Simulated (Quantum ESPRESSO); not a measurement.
**CdBr2 (R-3m): cell and dielectric tensors by ph.x**

Aim: the relaxed cell of CdBr2 (R-3m) and its electronic and static dielectric tensors, which screen a charged defect from its periodic copies.

Calculated with Quantum ESPRESSO 7.5; Quantum ESPRESSO plane-wave DFT, PBEsol, GBRV 1.5 PBEsol potentials.

**1. Set-up**

The structure is trigonal, space group R-3m (No. 166). Conventional cell: a = 4.022 Å, b = 4.022 Å, c = 19.472 Å, α = 90.00°, β = 90.00°, γ = 120.00°. Nearest to Cd lie 6 Br at 2.80 Å. Nearest to Br lie 3 Cd at 2.80 Å. Farther neighbours and most contacts between anions are not listed.

**2. Relaxing cell and atoms**

Linear response needs a structure at rest, so cell and atoms are relaxed first, and a last SCF run takes the basis of the final cell.

pw.in

```
&CONTROL
  calculation = 'vc-relax'
  prefix = 'pwscf'
  outdir = './tmp'
  pseudo_dir = './pseudo'
  tprnfor = .true.
  tstress = .true.
  disk_io = 'low'
  nstep = 70
  forc_conv_thr = 0.00019
  etot_conv_thr = 0.0001
/
&SYSTEM
  ibrav = 0
  A = 6.89343706
  nat = 3
  ntyp = 2
  ecutwfc = 40
  ecutrho = 324
  nbnd = 17
  occupations = 'fixed'
/
&ELECTRONS
  conv_thr = 3d-09
  electron_maxstep = 100
  mixing_beta = 0.5
/
&IONS
  ion_dynamics = 'bfgs'
/
&CELL
  press_conv_thr = 0.3
/
ATOMIC_SPECIES
Cd   112.4140 cd_pbesol_v1.uspp.F.UPF
Br    79.9040 br_pbesol_v1.4.uspp.F.UPF
CELL_PARAMETERS alat
   0.2917432164    0.1684380215    0.9415490043
  -0.2917432164    0.1684380215    0.9415490043
   0.0000000000   -0.3368760576    0.9415490043
ATOMIC_POSITIONS alat
Cd     0.2917432164    0.1684380215    0.9415490043
Br     0.0000000000   -0.0000000108    2.1097434573
Br     0.0000000000   -0.0000000037    0.7149035555
K_POINTS automatic
8 8 8 0 0 0
```

On the command line:

```bash
$ OMP_NUM_THREADS=1 mpirun -n 4 pw.x -nk 4 -in pw.in > pw.out
```

The program printed:

```text
[shortened: banners, details of potentials and solvers, and blank lines are left out]
     Message from routine setup:
     using ibrav=0 with symmetry is DISCOURAGED, use correct ibrav instead
     K-points division:     npool     =       4
     G-vector sticks info
     bravais-lattice index     =            0
     lattice parameter (alat)  =      13.0267  a.u.
     unit-cell volume          =     613.6760 (a.u.)^3
     number of atoms/cell      =            3
     number of atomic types    =            2
     number of electrons       =        26.00
     number of Kohn-Sham states=           17
     kinetic-energy cutoff     =      40.0000  Ry
     charge density cutoff     =     324.0000  Ry
     scf convergence threshold =      3.0E-09
     mixing beta               =       0.5000
     number of iterations used =            8  plain     mixing
     energy convergence thresh.=      1.0E-04
     force convergence thresh. =      1.9E-04
     press convergence thresh. =      3.0E-01
     Exchange-correlation= SLA  PW   PSX  PSC
                           (   1   4  10   8   0   0   0)
     nstep                     =           70
     crystal axes: (cart. coord. in units of alat)
               a(1) = (   0.291743   0.168438   0.941549 )
               a(2) = (  -0.291743   0.168438   0.941549 )
               a(3) = (   0.000000  -0.336876   0.941549 )
     PseudoPot. # 1 for Cd read from file:
     cd_pbesol_v1.uspp.F.UPF
     Pseudo is Ultrasoft + core correction, Zval = 12.0
[...]
PseudoPot. # 2 for Br read from file:
     br_pbesol_v1.4.uspp.F.UPF
     Pseudo is Ultrasoft + core correction, Zval =  7.0
[...]
atomic species   valence    mass     pseudopotential
     Cd               12.00   112.41400     Cd( 1.00)
     Br                7.00    79.90400     Br( 1.00)
     12 Sym. Ops., with inversion, found
     site n.     atom                  positions (alat units)
         1        Cd     tau(   1) = (   0.2917432   0.1684380   0.9415490  )
         2        Br     tau(   2) = (   0.0000000  -0.0000000   2.1097435  )
[...]
number of k points=    65
                       cart. coord. in units 2pi/alat
        k(    1) = (   0.0000000   0.0000000   0.0000000), wk =   0.0039062
        k(    2) = (   0.0000000  -0.2473709   0.0442533), wk =   0.0234375
[...]
Dense  grid:    60419 G-vectors     FFT dimensions: (  75,  75,  75)
     Smooth grid:    20989 G-vectors     FFT dimensions: (  54,  54,  54)
     Check: negative core charge=   -0.000002
     starting charge      25.4999, renormalised to      26.0000
     Self-consistent Calculation
     iteration #  1     ecut=    40.00 Ry     beta= 0.50
     total energy              =    -195.68968933 Ry
     estimated scf accuracy    <       0.02881395 Ry
     iteration #  2     ecut=    40.00 Ry     beta= 0.50
[...]
total energy              =    -195.69537975 Ry
     estimated scf accuracy    <       0.00000001 Ry
     iteration #  9     ecut=    40.00 Ry     beta= 0.50
[...]
k = 0.0000 0.0000 0.0000 (  2647 PWs)   bands (ev):
   -10.8942 -10.3518  -4.0442  -4.0442  -3.9111  -3.7489  -3.7489  -0.4696
     2.3804   2.3804   2.6014   2.7170   2.7170   5.5222   8.0310  10.7088
[...]
k = 0.0000-0.2474 0.0443 (  2610 PWs)   bands (ev):
   -10.8337 -10.3457  -4.0241  -4.0104  -3.8819  -3.7589  -3.7483  -0.4298
     1.8319   2.2350   2.2858   2.6305   2.6945   6.1125   8.5889   9.9860
[...]
[... the bands of further k-points are left out ...]
     highest occupied, lowest unoccupied level (ev):     2.8131    5.5222
!    total energy              =    -195.69537976 Ry
     estimated scf accuracy    <          2.6E-09 Ry
[...]
convergence has been achieved in   9 iterations
     Forces acting on atoms (cartesian axes, Ry/au):
     atom    1 type  1   force =    -0.00000000    0.00000000   -0.00000000
     atom    2 type  2   force =    -0.00000000    0.00000000   -0.00626491
[...]
Total force =     0.008860     Total SCF correction =     0.000093
          total   stress  (Ry/bohr**3)                   (kbar)     P=      -11.60
  -0.00008657  -0.00000000   0.00000000          -12.73       -0.00        0.00
  -0.00000000  -0.00008657  -0.00000000           -0.00      -12.73       -0.00
[...]
number of scf cycles    =   1
     number of bfgs steps    =   0
     enthalpy           new  =    -195.6953797581 Ry
     new trust radius        =       0.0107223237 bohr
[...]
new unit-cell volume =    610.05230 a.u.^3 (    90.40042 Ang^3 )
[...]
CELL_PARAMETERS (alat= 13.02670810)
   0.291111837   0.168073495   0.940053697
  -0.291111837   0.168073495   0.940053697
[...]
ATOMIC_POSITIONS (alat)
Cd               0.2911118374        0.1680734947        0.9400536974
Br              -0.0000000000       -0.0000000108        2.1059127359
[...]
Self-consistent Calculation
     iteration #  1     ecut=    40.00 Ry     beta= 0.50
     total energy              =    -195.69569953 Ry
     estimated scf accuracy    <       0.00000287 Ry
[... 65 further cycles ...]
     iteration #  4     ecut=    40.00 Ry     beta= 0.50
[...]
c_bands:  2 eigenvalues not converged
     c_bands:  1 eigenvalues not converged
[...]
total energy              =    -195.69600086 Ry
     estimated scf accuracy    <          4.4E-11 Ry
     iteration # 13     ecut=    40.00 Ry     beta= 0.50
     End of self-consistent calculation
          k = 0.0000 0.0000 0.0000 (  2503 PWs)   bands (ev):
   -10.7304 -10.1535  -3.8095  -3.8095  -3.6716  -3.4871  -3.4871  -0.3005
     2.6480   2.6480   2.8305   3.0242   3.0242   5.9050   8.3302  11.0685
    11.0685
          k = 0.0000-0.2503 0.0443 (  2552 PWs)   bands (ev):
   -10.6647 -10.1460  -3.7875  -3.7746  -3.6384  -3.4986  -3.4871  -0.2601
     2.0766   2.4994   2.5506   2.8755   2.9947   6.5193   8.9137  10.3287
    11.3293
     [... the bands of further k-points are left out ...]
     highest occupied, lowest unoccupied level (ev):     3.1079    5.9050
!    total energy              =    -195.69600086 Ry
     estimated scf accuracy    <          1.2E-11 Ry
     The total energy is the sum of the following terms:
     one-electron contribution =     -65.81071749 Ry
     hartree contribution      =      49.12105092 Ry
     xc contribution           =     -78.42056688 Ry
     ewald contribution        =    -100.58576741 Ry
     convergence has been achieved in  13 iterations
     Forces acting on atoms (cartesian axes, Ry/au):
     atom    1 type  1   force =    -0.00000000    0.00000000    0.00000000
     atom    2 type  2   force =     0.00000000   -0.00000000   -0.00000920
[...]
Total force =     0.000013     Total SCF correction =     0.000002
     SCF correction compared to forces is large: reduce conv_thr to get better values
          total   stress  (Ry/bohr**3)                   (kbar)     P=       -0.32
  -0.00000264   0.00000000  -0.00000000           -0.39        0.00       -0.00
   0.00000000  -0.00000264  -0.00000000            0.00       -0.39       -0.00
[...]
JOB DONE.
```

It took 10 min on 4 MPI ranks of Intel Xeon Platinum 8259CL at 2.50GHz (Skylake/Cascade Lake), shared host; peak memory 0.65 GiB; 40 min of CPU time.

The volume goes from 90.94 to 88.63 Å³, a change of -2.5 %.

**3. Response to a field and to displacements**

After an SCF run on the relaxed cell, ph.x solves the response to a uniform field (electronic tensor, Born charges) and to each displacement at the zone centre; dynmat.x imposes the sum rule and adds the polar modes' share, which gives the static tensor.

pw.in

```
&CONTROL
  calculation = 'scf'
  prefix = 'pwscf'
  outdir = './tmp'
  pseudo_dir = './pseudo'
  tprnfor = .true.
  disk_io = 'low'
/
&SYSTEM
  ibrav = 0
  A = 6.87209984
  nat = 3
  ntyp = 2
  ecutwfc = 40
  ecutrho = 324
  nbnd = 17
  occupations = 'fixed'
/
&ELECTRONS
  conv_thr = 3d-09
  electron_maxstep = 100
  mixing_beta = 0.5
/
ATOMIC_SPECIES
Cd   112.4140 cd_pbesol_v1.uspp.F.UPF
Br    79.9040 br_pbesol_v1.4.uspp.F.UPF
CELL_PARAMETERS alat
   0.2892045796    0.1669723389    0.9425926744
  -0.2892045796    0.1669723389    0.9425926744
   0.0000000000   -0.3339446924    0.9425926744
ATOMIC_POSITIONS alat
Cd     0.2892045796    0.1669723389    0.9425926744
Br     0.0000000000   -0.0000000108    2.1115882451
Br     0.0000000000   -0.0000000037    0.7161897781
K_POINTS automatic
8 8 8 0 0 0
```

ph.in

```
dielectric tensors
&INPUTPH
  prefix = 'pwscf'
  outdir = './tmp'
  tr2_ph = 1d-15
  epsil = .true.
  trans = .true.
  fildyn = 'dyn'
  alpha_mix(1) = 0.5
/
0.0 0.0 0.0
```

dynmat.in

```
&INPUT
  fildyn = 'dyn'
  asr = 'crystal'
  lperm = .true.
/
```

On the command line:

```bash
$ OMP_NUM_THREADS=1 mpirun -n 4 pw.x -nk 4 -in pw.in > pw.out
$ OMP_NUM_THREADS=1 mpirun -n 4 ph.x -nk 4 -in ph.in > ph.out
$ OMP_NUM_THREADS=1 dynmat.x -in dynmat.in > dynmat.out
```

The program printed:

```text
[shortened: banners, details of potentials and solvers, and blank lines are left out]
[banner, memory and clock lines left out]
     ./tmp/pwscf.save/
     IMPORTANT: XC functional enforced from input :
     Exchange-correlation= PBESOL
                           (   1   4  10   8   0   0   0)
     Any further DFT definition will be discarded
     Please, verify this is what you really want
     G-vector sticks info
     Check: negative core charge=   -0.000001
     Number and degeneracy of irreps per q-point
       N         xq(1)         xq(2)         xq(3)   N irreps
       1   0.000000000   0.000000000   0.000000000       6
        1   2   1   1   2   2
     Calculation of q =    0.0000000   0.0000000   0.0000000
     dielectric tensors
     bravais-lattice index     =            0
     lattice parameter (alat)  =      12.9864  a.u.
     unit-cell volume          =     598.1223 (a.u.)^3
     number of atoms/cell      =            3
     number of atomic types    =            2
     kinetic-energy cut-off    =      40.0000  Ry
     charge density cut-off    =     324.0000  Ry
     convergence threshold     =      1.0E-15
     beta                      =       0.5000
     number of iterations used =            4
     Exchange-correlation= PBESOL
                           (   1   4  10   8   0   0   0)
     crystal axes: (cart. coord. in units of alat)
               a(1) = (  0.2892  0.1670  0.9426 )
               a(2) = ( -0.2892  0.1670  0.9426 )
               a(3) = (  0.0000 -0.3339  0.9426 )
     Atoms inside the unit cell:
     site n.  atom      mass           positions (alat units)
        1  Cd    112.4140   tau(    1) = (    0.28920    0.16697    0.94259  )
        2  Br     79.9040   tau(    2) = (    0.00000   -0.00000    2.11159  )
        3  Br     79.9040   tau(    3) = (    0.00000   -0.00000    0.71619  )
     Computing dynamical matrix for
                    q = (   0.0000000   0.0000000   0.0000000 )
     13 Sym.Ops. (with q -> -q+G )
     G cutoff = 1384.0823  (  59033 G-vectors)     FFT grid: ( 75, 75, 75)
     G cutoff =  683.4975  (  20401 G-vectors)  smooth grid: ( 54, 54, 54)
     number of k points=    65
                       cart. coord. in units 2pi/alat
        k(    1) = (   0.0000000   0.0000000   0.0000000), wk =   0.0039062
[... left out ...]
     PseudoPot. # 1 for Cd read from file:
     cd_pbesol_v1.uspp.F.UPF
     Pseudo is Ultrasoft + core correction, Zval = 12.0
[...]
PseudoPot. # 2 for Br read from file:
     br_pbesol_v1.4.uspp.F.UPF
     Pseudo is Ultrasoft + core correction, Zval =  7.0
[...]
Mode symmetry, D_3d (-3m)  point group:
     Electric field:
     Dielectric constant
     Born effective charges as d Force / d E
     Atomic displacements:
     There are    6 irreducible representations
     Representation     1      1 modes -  To be done
     Representation     2      2 modes -  To be done
     Representation     3      1 modes -  To be done
     Representation     4      1 modes -  To be done
     Representation     5      2 modes -  To be done
     Representation     6      2 modes -  To be done
     Alpha used in Ewald sum =   2.8000
[... left out ...]
      thresh= 3.759E-06 alpha_mix =  0.500 |ddv_scf|^2 =  1.310E-10
      thresh= 1.145E-06 alpha_mix =  0.500 |ddv_scf|^2 =  1.682E-12
      thresh= 1.297E-07 alpha_mix =  0.500 |ddv_scf|^2 =  5.295E-14
      thresh= 2.301E-08 alpha_mix =  0.500 |ddv_scf|^2 =  2.382E-15
      thresh= 4.881E-09 alpha_mix =  0.500 |ddv_scf|^2 =  9.682E-17
     End of electric fields calculation
          Dielectric constant in cartesian axis
          (       4.359573944      -0.000000000      -0.000000000 )
          (       0.000000000       4.359573868       0.000000017 )
          (       0.000000000       0.000000017       3.450620124 )
          Effective charges (d Force / dE) in cartesian axis without acoustic sum rule applied (asr)
           atom    1  Cd    Mean Z*:        2.32226
      Ex  (        2.74834       -0.00000       -0.00000 )
      Ey  (       -0.00000        2.74834       -0.00000 )
      Ez  (        0.00000       -0.00000        1.47009 )
           atom    2  Br    Mean Z*:       -1.15682
      Ex  (       -1.37004        0.00000       -0.00000 )
      Ey  (        0.00000       -1.37004       -0.00000 )
      Ez  (       -0.00000       -0.00000       -0.73039 )
           atom    3  Br    Mean Z*:       -1.15682
      Ex  (       -1.37004        0.00000       -0.00000 )
      Ey  (       -0.00000       -1.37004       -0.00000 )
      Ez  (        0.00000       -0.00000       -0.73039 )
          Effective charges Sum: Mean:        0.00861
              0.00826       -0.00000        0.00000
[... left out ...]
          Effective charges (d Force / dE) in cartesian axis with asr applied:
           atom    1  Cd    Mean Z*:        2.31939
      E*x (        2.74559       -0.00000        0.00000 )
      E*y (       -0.00000        2.74559       -0.00000 )
      E*z (        0.00000       -0.00000        1.46699 )
           atom    2  Br    Mean Z*:       -1.15969
      E*x (       -1.37280        0.00000        0.00000 )
      E*y (        0.00000       -1.37280        0.00000 )
      E*z (       -0.00000        0.00000       -0.73349 )
           atom    3  Br    Mean Z*:       -1.15969
      E*x (       -1.37280        0.00000       -0.00000 )
      E*y (       -0.00000       -1.37280        0.00000 )
      E*z (       -0.00000        0.00000       -0.73349 )
     Representation #   1 mode #   1
     Self-consistent Calculation
[... left out ...]
     Self-consistent Calculation
[... left out ...]
          Dielectric constant in cartesian axis
          (       4.359573944      -0.000000000      -0.000000000 )
          (       0.000000000       4.359573868       0.000000017 )
          (       0.000000000       0.000000017       3.450620124 )
[... left out ...]
     freq (    1) =       0.227701 [THz] =       7.595292 [cm-1]
     freq (    2) =       0.315791 [THz] =      10.533647 [cm-1]
     freq (    3) =       0.315791 [THz] =      10.533647 [cm-1]
     freq (    4) =       2.286496 [THz] =      76.269284 [cm-1]
     freq (    5) =       2.286496 [THz] =      76.269285 [cm-1]
     freq (    6) =       3.354806 [THz] =     111.904270 [cm-1]
     freq (    7) =       3.354806 [THz] =     111.904272 [cm-1]
     freq (    8) =       4.213727 [THz] =     140.554799 [cm-1]
     freq (    9) =       4.892042 [THz] =     163.180948 [cm-1]
[... left out ...]
     freq (   1-   1) =          7.6  [cm-1]   --> A_2u L_2'       I
     freq (   2-   3) =         10.5  [cm-1]   --> E_u  L_3'       I
     freq (   4-   5) =         76.3  [cm-1]   --> E_g  L_3        R
     freq (   6-   7) =        111.9  [cm-1]   --> E_u  L_3'       I
     freq (   8-   8) =        140.6  [cm-1]   --> A_1g L_1        R
     freq (   9-   9) =        163.2  [cm-1]   --> A_2u L_2'       I
```

Wall time 31 min (4 MPI ranks); peak memory 1 GiB.

dynmat.x ends with

```
# mode   [cm-1]    [THz]      IR
    1     -0.00   -0.0000    0.0000
    2      0.00    0.0000    0.0000
    3      0.00    0.0000    0.0000
    4     76.27    2.2865    0.0000
    5     76.27    2.2865    0.0000
    6    112.09    3.3603    2.6354
    7    112.09    3.3603    2.6354
    8    140.55    4.2137    0.0000
    9    163.29    4.8952    0.7524

Electronic dielectric permittivity tensor (relative, adimensional)
         4.359574    0.000000    0.000000
        -0.000000    4.359574    0.000000
        -0.000000    0.000000    3.450620

 ... with zone-center polar mode contributions
         9.407197   -0.000000   -0.000000
        -0.000000    9.407197    0.000000
        -0.000000    0.000000    4.129641
```

Electronic dielectric tensor:

```
4.36 0.00 0.00
0.00 4.36 0.00
0.00 0.00 3.45
```

Static dielectric tensor:

```
9.41 0.00 0.00
0.00 9.41 0.00
0.00 0.00 4.13
```

Optical modes at the zone centre without the long-range field (cm⁻¹): 76, 76, 112, 112, 141, 163.

**4. What came out**

| Item | Value |
| --- | --- |
| electronic dielectric constant, mean | 4.06 |
| static dielectric constant, mean | 7.65 |
| lowest optical mode | 76 cm⁻¹ |
| highest optical mode without the long-range field | 163 cm⁻¹ |

**Reading.** The electrons alone screen by 4.06 on average and the ions raise this to 7.65, so the ions give 47 % of the static constant. The static tensor is anisotropic, from 4.13 to 9.41. All optical modes are real, so the cell is stable against zone-centre distortions; other wavevectors weren't tested. A semilocal functional tends to give too large an electronic constant, the mesh wasn't converged for it, and all is harmonic and at 0 K.

[Logs are printed without paths, hosts, clocks, repeated set-up lines and the standing remarks that a program may print on its own settings, such as how far it seeks lower states.]

[Hosts, paths, dates, database ids (printed as entryN), source tags and the programs' standing remarks are cut or masked in the printed files.]
